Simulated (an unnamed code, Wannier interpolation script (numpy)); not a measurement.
# Tl: Hall response under strain

How sensitive is the Hall response of Tl to the lattice?

Main program and level: unnamed code; LDA, plane waves, spinors with spin–orbit coupling; Wannier interpolation.

## Step 1: The structure

It takes space group P6_3/mmc (No. 194, hexagonal). The conventional cell has a = 3.456 Å, b = 3.456 Å, c = 5.525 Å, α = 90.00°, β = 90.00°, γ = 120.00°. Nearest to Tl lie 12 Tl at 3.41 to 3.46 Å.

The cell is taken from the Crystallography Open Database. 

## Step 2: SCF on spinors, the unnamed code

A spin Hall current needs spin–orbit coupling here, so the states are spinors from the start. The run fixes the density and the energy scale for the windows of the Wannier step. A path through the zone is solved too, as a test for the model.

Contents of input.yaml:

```yaml
crystal:
  lattice:
    - [3.456, 0.0, 0.0]
    - [-1.728, 2.9929837955, 0.0]
    - [0.0, 0.0, 5.525]
  atoms:
    - { symbol: Tl, position: [0.3333333333, 0.6666666667, 0.25] }
    - { symbol: Tl, position: [0.6666666667, 0.3333333333, 0.75] }
kpoints:
  mp_grid: { grid: [7, 7, 4] }
  band_path:
    path:
      - [0.0, 0.0, 0.0]
      - [0.5, 0.0, 0.0]
      - [0.3333333333, 0.3333333333, 0.0]
      - [0.0, 0.0, 0.0]
      - [0.0, 0.0, 0.5]
      - [0.5, 0.0, 0.5]
    npoints: 15
scf:
  occupations: { method: fermi_dirac, width: 0.05 }
  n_extra_bands: 12
  max_iter: 120
  lower_state_search: "off"
hamiltonian:
  xc: lda
magnetization:
  noncollinear: true
  spin_orbit: true
output:
  write_bands: true
  eigenvalues: true
checkpoint:
  write: ck
```

Launch:

```console
dft run input.yaml --threads 4 --pin off --max-ram 9216MiB --backend cpu --events-out ev --progress --plain --runs-dir out
```

Numbers of over 12 decimals in the logs are rounded to 6 here.

The log of the run:

```text
scf.n_extra_bands = 12 over 26 filled bands (N_el = 26.0): the run solves 38 bands
Engine: dft, aarch64-unknown-linux-gnu
Pseudopotentials: kind: paw_fr
Pseudopotential: Tl, paw_fr, valence charge 13, recommended cutoff 420 eV (normal), Tl.paw#standard-fr
Functional definition: SPW92
  exchange = slater_x
  correlation = pw_c
[...]
k-point 0: bands = [... 22 lower, 4.9154, 4.9154, 7.0527, 7.0527, 16.9212, 16.9212, 18.1131, 18.1131, ... 8 higher]
  k-point 1: bands = [... 22 lower, 3.1958, 3.1958, 9.4224, 9.4224, 16.7991, 16.7991, 17.1825, 17.1825, ... 8 higher]
  k-point 2: bands = [... 22 lower, 1.4029, 1.4029, 13.1048, 13.1048, 13.1048, 13.1048, 17.9184, 17.9184, ... 8 higher]
  k-point 23: bands = [... 22 lower, 5.5284, 5.5284, 8.8249, 8.8249, 9.0620, 9.0620, 10.7390, 10.7390, ... 8 higher]
[key lines of the parts left out:]
SCF converged after 7 iterations
Magnetization: |M| = 0.0000 μB,  M = (+0.0000, +0.0000, +0.0000) μB
Free energy (F): -22361.404278 eV
Fermi energy:    9.862648 eV
```

Wall time 7.5 s (4 threads of Arm Neoverse V1, shared host); peak memory 0.47 GiB; 27 s of CPU time.

Numbers from this step:

```yaml
fermi_energy: 9.863 eV
```

The run, held to time reversal, converged; its Fermi energy lies at 9.86 eV on this program's zero.

## Step 3: Overlaps and projections

Hall sums need up to millions of k-points, far too many to solve directly. Wannier functions carry the Hamiltonian from a coarse mesh to any point. States in the frozen window are kept exactly on the mesh, and the wide outer window gives the s and p orbitals states to project on.

Trial orbitals: Tl 6s, Tl 6p and Tl 5d (36 spinor functions). The windows are counted from the Fermi energy of the run before: outer to 16.3 eV above it, frozen to 3.0 eV.

input.yaml, the sections that differ from step 2:

```yaml
kpoints:
  mp_grid: { grid: [7, 7, 4] }
checkpoint:
  read: ck
output:
  wannier:
    kmesh: [5, 5, 3]
    projections:
      - { species: Tl, l: s, shell: 6 }
      - { species: Tl, l: p, shell: 6 }
      - { species: Tl, l: d, shell: 5 }
    seedname: w
    disentanglement: { window: [-3.66, 26.14], frozen_window: [-3.66, 12.86] }
# crystal, scf, hamiltonian, magnetization: as in step 2
```

The log of the run:

```text
[...]
Crystal: 2 atoms, lattice volume = 57.149 Å³
Basis set: ecut = 420 eV, 1105 PW (Γ)
Bands: 38, of which v1, the nominal top of the filled ones, is band 26 counted from 1 (25 counted from 0)
Symmetry: 24 space group operations + 24 with time reversal
[...]
k-points: 24 of 196
Projection manifold: j_resolved (fully-relativistic pseudo-atomic orbitals)
[...]
k-point 0: bands = [... 22 lower, 4.9155, 4.9155, 7.0527, 7.0527, 16.9212, 16.9212, 18.1131, 18.1131, ... 8 higher]
  k-point 1: bands = [... 22 lower, 3.1958, 3.1958, 9.4224, 9.4224, 16.7991, 16.7991, 17.1825, 17.1825, ... 8 higher]
  k-point 2: bands = [... 22 lower, 1.4029, 1.4029, 13.1048, 13.1048, 13.1048, 13.1048, 17.9184, 17.9184, ... 8 higher]
  k-point 23: bands = [... 22 lower, 5.5284, 5.5284, 8.8249, 8.8249, 9.0620, 9.0620, 10.7390, 10.7390, ... 8 higher]
[key lines of the parts left out:]
SCF converged after 3 iterations
Magnetization: |M| = 0.0000 μB,  M = (+0.0000, +0.0000, +0.0000) μB
Free energy (F): -22361.404278 eV
Fermi energy:    9.862668 eV
```

Elapsed: 9.3 s, on 4 threads; peak memory 0.54 GiB.

The run wrote the overlaps, projections and energies for the next step.

## Step 4: Sums over the zone

Now the model is summed over the zone. Several meshes show the convergence; the finer ones use the symmetry of the state to skip equivalent points.

A script picks the subspace from the projections, lowers the spread by a short descent, and takes spin and orbital operators from the orthonormalised projections. Pairs of states closer than 0.02 eV are damped in the spin and orbital sums (the key broadening serves the optics alone). Meshes are rounded to multiples of the Wannier mesh, and the results are averaged over the point group, which imposes its zeros and equalities. The tops of the windows are set anew from the energies on the Wannier mesh. 

Contents of berry.in:

```
seed = w
model = projections
fermi_energy = 9.86265
temperature = 100
threads = 4
electrons = 26
meshes = 25 25 15  55 55 33  80 80 48
reduce_mesh = true
outer_window = -3.66 25.58
frozen_window = -3.66 12.86
subspace_iterations = 15
spread_steps = 150
start = atomic
broadening = 0.2
bands_file = bands.tsv
path = 0 0 0  0.5 0 0  0.33333333 0.33333333 0  0 0 0  0 0 0.5  0.5 0 0.5
check_window = 1.5
```

Launch:

```console
python berry.py berry.in
```

The log of the run:

```text
Wannier interpolation of Berry-phase quantities

 bands 56, functions 36, k-points 75 (5 5 3), neighbours 8
 states in the outer window: 40 to 54; frozen: 26 to 32
 subspace: Omega_I = 35.4629 A^2 after 15 iterations; least singular value of the projections 3.14e-01; spread descent 150 steps; share on the trial orbitals 0.9976
 total spread 44.6289 A^2
   n      centre (A)                     spread (A^2)
   1    0.2882    2.5044    1.0617     1.5122
   2   -0.3089    2.5018    1.6846     1.4911
   3    2.1448    0.4998    3.9217     1.5309
   4    2.1139    0.4762    3.9213     1.5409
   5    0.1057    2.3539    1.8612     1.4212
   6   -0.1035    2.3472    0.8992     1.4115
[...]
sums are averaged over 48 operations of the point group (24 with time reversal)
 Fermi level of the model for 26 electrons at 100 K: 9.8469 eV (-16 meV from the typed one)

 bands on the path within 1.5 eV of the Fermi level: miss against the run's own, r.m.s. 94.4 meV, largest 217 meV (317 levels)
 model ready after 23 s

 anomalous Hall conductivity at the Fermi level (S/cm)
   mesh            T = 0: yz          zx          xy    |  T: yz          zx          xy       seconds   points summed
   25   25   15          0.0         0.0         0.0  |         0.0         0.0         0.0       7.3      9375
   55   55   33          0.0         0.0         0.0  |         0.0         0.0         0.0       5.6      7200
   80   80   48          0.0         0.0         0.0  |         0.0         0.0         0.0      15.3     20250
 mesh 25 25 15: spin Hall z:xy x:yz y:zx    -543.0    -723.0    -845.8; orbital    1100.2    1173.4    1071.8; Nernst   0.000   0.000   0.000
 mesh 55 55 33: spin Hall z:xy x:yz y:zx    -525.3    -699.9    -779.7; orbital    1109.4    1160.7    1066.4; Nernst   0.000   0.000   0.000
 mesh 80 80 48: spin Hall z:xy x:yz y:zx    -531.1    -685.0    -802.2; orbital    1108.0    1161.0    1064.6; Nernst   0.000   0.000   0.000
 largest part removed by the averaging on the shifted mesh 25 25 15 (noise of model and mesh): ahc 4, shc 61, ohc 17

 at the Fermi level, T = 100 K: states below 26.000, density of states 0.760 /eV a cell
[...]
plasma energies xx yy zz (eV):    6.806    6.806    8.235
[...]
spin Hall conductivity ((hbar/e) S/cm); rows current, columns field
   x         0.0        0.0        0.0
             0.0        0.0     -685.0
             0.0      802.2        0.0
   y         0.0        0.0      685.0
             0.0        0.0        0.0
          -802.2        0.0        0.0
   z         0.0     -531.1        0.0
           531.1        0.0        0.0
             0.0        0.0        0.0
 orbital (atom-centred) Hall conductivity ((hbar/e) S/cm); rows current, columns field
   x         0.0        0.0        0.0
             0.0        0.0     1161.0
             0.0    -1064.6        0.0
   y         0.0        0.0    -1161.0
             0.0        0.0        0.0
          1064.6        0.0        0.0
   z         0.0     1108.0        0.0
         -1108.0        0.0        0.0
             0.0        0.0        0.0
[...]
done after 51 s
```

The job ended after 51 s (4 threads; peak memory 0.42 GiB; 2.4 min of CPU time).

The model misses the run's bands near the Fermi energy by more than 50 meV r.m.s. or 400 meV, so its sums are not taken as properties.

Numbers from this step:

```yaml
least_singular_value_of_the_projections: 0.3141
miss_along_the_path_near_the_fermi_energy_r_m_s: 0.09436 eV
miss_along_the_path_near_the_fermi_energy_largest: 0.2168 eV
```

## Step 5: SCF on spinors, the unnamed code

The cell is changed (volume strain -0.030, counted from the unstrained cell), and the chain is run anew.

The cell differs from the one that the last finished run ended in (a 3.456 → 3.421 Å, b 3.456 → 3.421 Å, c 5.525 → 5.469 Å).

input.yaml, the sections that differ from step 3:

```yaml
crystal:
  lattice:
    - [3.42108852, 0.0, 0.0]
    - [-1.71054426, 2.96274957, 0.0]
    - [0.0, 0.0, 5.4691881]
  atoms:
    - { symbol: Tl, position: [0.3333333333, 0.6666666667, 0.25] }
    - { symbol: Tl, position: [0.6666666667, 0.3333333333, 0.75] }
kpoints:
  mp_grid: { grid: [7, 7, 4] }
  band_path:
    path:
      - [0.0, 0.0, 0.0]
      - [0.4999999998, 3.0e-10, 0.0]
      - [0.3333333332, 0.3333333337, 0.0]
      - [0.0, 0.0, 0.0]
      - [0.0, 0.0, 0.5]
      - [0.4999999998, 3.0e-10, 0.5]
    npoints: 15
output:
  write_bands: true
  eigenvalues: true
checkpoint:
  write: ck
# scf, hamiltonian, magnetization: as in step 3
```

Launch:

```console
dft run input.yaml --threads 4 --pin off --max-ram 9216MiB --backend cpu --events-out ev --progress --plain --runs-dir out
```

The log of the run:

```text
[...]
Crystal: 2 atoms, lattice volume = 55.435 Å³
Basis set: ecut = 420 eV, 1087 PW (Γ)
Bands: 38, of which v1, the nominal top of the filled ones, is band 26 counted from 1 (25 counted from 0)
Symmetry: 24 space group operations + 24 with time reversal
[...]
k-points: 24 of 196
Projection manifold: j_resolved (fully-relativistic pseudo-atomic orbitals)
[...]
k-point 0: bands = [... 22 lower, 5.3783, 5.3783, 7.3682, 7.3682, 17.5572, 17.5572, 18.8222, 18.8222, ... 8 higher]
  k-point 1: bands = [... 22 lower, 3.5446, 3.5446, 9.8659, 9.8659, 17.4557, 17.4557, 17.8246, 17.8246, ... 8 higher]
  k-point 2: bands = [... 22 lower, 1.6855, 1.6855, 13.6547, 13.6547, 13.6547, 13.6547, 18.5785, 18.5785, ... 8 higher]
  k-point 23: bands = [... 22 lower, 5.9924, 5.9924, 9.2325, 9.2325, 9.4722, 9.4722, 11.1795, 11.1795, ... 8 higher]
[key lines of the parts left out:]
SCF converged after 7 iterations
Magnetization: |M| = 0.0000 μB,  M = (+0.0000, +0.0000, +0.0000) μB
Free energy (F): -22361.423146 eV
Fermi energy:    10.321290 eV
```

Run time: 6.5 s. Hardware: 4 threads; peak memory 0.47 GiB.

Numbers from this step:

```yaml
fermi_energy: 10.32 eV
```

The run, held to time reversal, converged; its Fermi energy lies at 10.32 eV on this program's zero.

## Step 6: Wannier functions

The Wannier step is made anew for this run.

Trial orbitals: Tl 6s, Tl 6p and Tl 5d (36 spinor functions). The windows are counted from the Fermi energy of the run before: outer to 16.5 eV above it, frozen to 3.0 eV.

input.yaml, the sections that differ from step 5:

```yaml
kpoints:
  mp_grid: { grid: [7, 7, 4] }
checkpoint:
  read: ck
output:
  wannier:
    kmesh: [5, 5, 3]
    projections:
      - { species: Tl, l: s, shell: 6 }
      - { species: Tl, l: p, shell: 6 }
      - { species: Tl, l: d, shell: 5 }
    seedname: w
    disentanglement: { window: [-3.26, 26.82], frozen_window: [-3.26, 13.32] }
# crystal, scf, hamiltonian, magnetization: as in step 5
```

The log of the run:

```text
[...]
Crystal: 2 atoms, lattice volume = 55.435 Å³
Basis set: ecut = 420 eV, 1087 PW (Γ)
Bands: 38, of which v1, the nominal top of the filled ones, is band 26 counted from 1 (25 counted from 0)
Symmetry: 24 space group operations + 24 with time reversal
[...]
k-points: 24 of 196
Projection manifold: j_resolved (fully-relativistic pseudo-atomic orbitals)
[...]
k-point 0: bands = [... 22 lower, 5.3783, 5.3783, 7.3682, 7.3682, 17.5572, 17.5572, 18.8222, 18.8222, ... 8 higher]
  k-point 1: bands = [... 22 lower, 3.5446, 3.5446, 9.8659, 9.8659, 17.4557, 17.4557, 17.8246, 17.8246, ... 8 higher]
  k-point 2: bands = [... 22 lower, 1.6855, 1.6855, 13.6547, 13.6547, 13.6547, 13.6547, 18.5785, 18.5785, ... 8 higher]
  k-point 23: bands = [... 22 lower, 5.9925, 5.9925, 9.2325, 9.2325, 9.4722, 9.4722, 11.1795, 11.1795, ... 8 higher]
[key lines of the parts left out:]
SCF converged after 3 iterations
Magnetization: |M| = 0.0000 μB,  M = (+0.0000, +0.0000, +0.0000) μB
Free energy (F): -22361.423146 eV
Fermi energy:    10.321298 eV
```

Elapsed: 8.9 s, on 4 threads; peak memory 0.54 GiB.

The run wrote the overlaps, projections and energies for the next step.

## Step 7: Sums over the zone

The script again builds its own model from the overlaps and sums it.

Contents of berry.in:

```
seed = w
model = projections
fermi_energy = 10.32129
temperature = 100
threads = 4
electrons = 26
meshes = 25 25 15  55 55 33  80 80 48
reduce_mesh = true
outer_window = -3.26 26.24
frozen_window = -3.26 13.32
subspace_iterations = 15
spread_steps = 150
start = atomic
broadening = 0.1
bands_file = bands.tsv
path = 0 0 0  0.5 3e-10 0  0.33333333 0.33333333 0  0 0 0  0 0 0.5  0.5 3e-10 0.5
check_window = 1.5
```

Launch:

```console
python berry.py berry.in
```

The log of the run:

```text
Wannier interpolation of Berry-phase quantities

 bands 56, functions 36, k-points 75 (5 5 3), neighbours 8
 states in the outer window: 40 to 54; frozen: 26 to 32
 subspace: Omega_I = 35.1843 A^2 after 15 iterations; least singular value of the projections 3.00e-01; spread descent 150 steps; share on the trial orbitals 0.9976
 total spread 44.3640 A^2
   n      centre (A)                     spread (A^2)
   1   -0.4192    2.4732    1.1551     1.5063
   2    0.3432    2.4755    1.1136     1.5058
   3    1.3711    0.4885    4.3653     1.4775
   4    2.1060    0.4972    4.3302     1.5028
   5   -0.0515    2.2876    1.8996     1.4675
   6    0.0896    2.3048    1.9038     1.4154
[...]
sums are averaged over 48 operations of the point group (24 with time reversal)
 Fermi level of the model for 26 electrons at 100 K: 10.2968 eV (-24 meV from the typed one)

 bands on the path within 1.5 eV of the Fermi level: miss against the run's own, r.m.s. 94.6 meV, largest 221 meV (310 levels)
 model ready after 22 s

 anomalous Hall conductivity at the Fermi level (S/cm)
   mesh            T = 0: yz          zx          xy    |  T: yz          zx          xy       seconds   points summed
   25   25   15          0.0         0.0         0.0  |         0.0         0.0         0.0       7.8      9375
   55   55   33          0.0         0.0         0.0  |         0.0         0.0         0.0       5.6      7200
   80   80   48          0.0         0.0         0.0  |         0.0         0.0         0.0      15.3     20250
 mesh 25 25 15: spin Hall z:xy x:yz y:zx    -554.9    -736.8    -781.9; orbital    1178.2    1216.5    1105.1; Nernst   0.000   0.000   0.000
 mesh 55 55 33: spin Hall z:xy x:yz y:zx    -542.6    -740.0    -769.7; orbital    1179.2    1210.0    1093.1; Nernst   0.000   0.000   0.000
 mesh 80 80 48: spin Hall z:xy x:yz y:zx    -542.1    -755.4    -770.9; orbital    1179.4    1210.0    1093.3; Nernst   0.000   0.000   0.000
 largest part removed by the averaging on the shifted mesh 25 25 15 (noise of model and mesh): ahc 1, shc 8, ohc 20

 at the Fermi level, T = 100 K: states below 26.000, density of states 0.735 /eV a cell
[...]
plasma energies xx yy zz (eV):    6.978    6.978    8.397
[...]
spin Hall conductivity ((hbar/e) S/cm); rows current, columns field
   x         0.0        0.0        0.0
             0.0        0.0     -755.4
             0.0      770.9        0.0
   y         0.0        0.0      755.4
             0.0        0.0        0.0
          -770.9        0.0        0.0
   z         0.0     -542.1        0.0
           542.1        0.0        0.0
             0.0        0.0        0.0
 orbital (atom-centred) Hall conductivity ((hbar/e) S/cm); rows current, columns field
   x         0.0        0.0        0.0
             0.0        0.0     1210.0
             0.0    -1093.3        0.0
   y         0.0        0.0    -1210.0
             0.0        0.0        0.0
          1093.3        0.0        0.0
   z         0.0     1179.4        0.0
         -1179.4        0.0        0.0
             0.0        0.0        0.0
[...]
done after 51 s
```

Wall time 51 s (4 threads); peak memory 0.4 GiB; 2.4 min of CPU time.

The model misses the run's bands near the Fermi energy by more than 50 meV r.m.s. or 400 meV, so its sums are not taken as properties.

This step gave:

| Quantity | Value |
| --- | --- |
| least singular value of the projections | 0.2999 |
| miss along the path near the Fermi energy, r.m.s. | 0.09460 eV |
| miss along the path near the Fermi energy, largest | 0.2212 eV |

## Step 8: SCF on spinors, the unnamed code

The cell is changed (volume strain +0.030, counted from the unstrained cell), and the chain is run anew.

The cell differs from the one that the last finished run ended in (a 3.421 → 3.490 Å, b 3.421 → 3.490 Å, c 5.469 → 5.580 Å).

input.yaml, the sections that differ from step 6:

```yaml
crystal:
  lattice:
    - [3.49022005, 0.0, 0.0]
    - [-1.74511002, 3.02261923, 0.0]
    - [0.0, 0.0, 5.57970653]
  atoms:
    - { symbol: Tl, position: [0.3333333333, 0.6666666667, 0.25] }
    - { symbol: Tl, position: [0.6666666667, 0.3333333333, 0.75] }
kpoints:
  mp_grid: { grid: [7, 7, 4] }
  band_path:
    path:
      - [0.0, 0.0, 0.0]
      - [0.5000000001, 9.0e-10, 0.0]
      - [0.3333333334, 0.3333333342, 0.0]
      - [0.0, 0.0, 0.0]
      - [0.0, 0.0, 0.5]
      - [0.5000000001, 9.0e-10, 0.5]
    npoints: 15
output:
  write_bands: true
  eigenvalues: true
checkpoint:
  write: ck
# scf, hamiltonian, magnetization: as in step 6
```

Launch:

```console
dft run input.yaml --threads 4 --pin off --max-ram 9216MiB --backend cpu --events-out ev --progress --plain --runs-dir out
```

The log of the run:

```text
[...]
Crystal: 2 atoms, lattice volume = 58.864 Å³
Basis set: ecut = 420 eV, 1117 PW (Γ)
Bands: 38, of which v1, the nominal top of the filled ones, is band 26 counted from 1 (25 counted from 0)
Symmetry: 24 space group operations + 24 with time reversal
[...]
k-points: 24 of 196
Projection manifold: j_resolved (fully-relativistic pseudo-atomic orbitals)
[...]
k-point 0: bands = [... 22 lower, 4.4816, 4.4816, 6.7561, 6.7561, 16.3214, 16.3214, 17.4448, 17.4448, ... 8 higher]
  k-point 1: bands = [... 22 lower, 2.8668, 2.8668, 9.0078, 9.0078, 16.1790, 16.1790, 16.5766, 16.5766, ... 8 higher]
  k-point 2: bands = [... 22 lower, 1.1374, 1.1374, 12.5874, 12.5874, 12.5874, 12.5874, 17.2944, 17.2944, ... 8 higher]
  k-point 23: bands = [... 22 lower, 5.0905, 5.0905, 8.4444, 8.4444, 8.6789, 8.6789, 10.3261, 10.3261, ... 8 higher]
[key lines of the parts left out:]
SCF converged after 7 iterations
Magnetization: |M| = 0.0000 μB,  M = (+0.0000, +0.0000, +0.0000) μB
Free energy (F): -22361.375306 eV
Fermi energy:    9.433305 eV
```

Run time: 7.2 s. Hardware: 4 threads; peak memory 0.48 GiB; 27 s of CPU time.

Numbers from this step:

```yaml
fermi_energy: 9.433 eV
```

The run, held to time reversal, converged; its Fermi energy lies at 9.43 eV on this program's zero.

[end of part 1 of 2]

[Logs and program files are shortened in this print: banners, set-up blocks, solver, clock and traceback lines can be left out without a mark of their own.]

[Logs are printed without paths, hosts, clocks, repeated set-up lines and the standing remarks that a program may print on its own settings, such as how far it seeks lower states.]

[Hosts, paths, dates, database ids (printed as entryN), source tags and the programs' standing remarks are cut or masked in the printed files.]

[Where a cell is said to come from a database of computed structures, the database is the Materials Project.]

[Lattice constants of own cells that a recipe calls measured were typed without a cited source.]
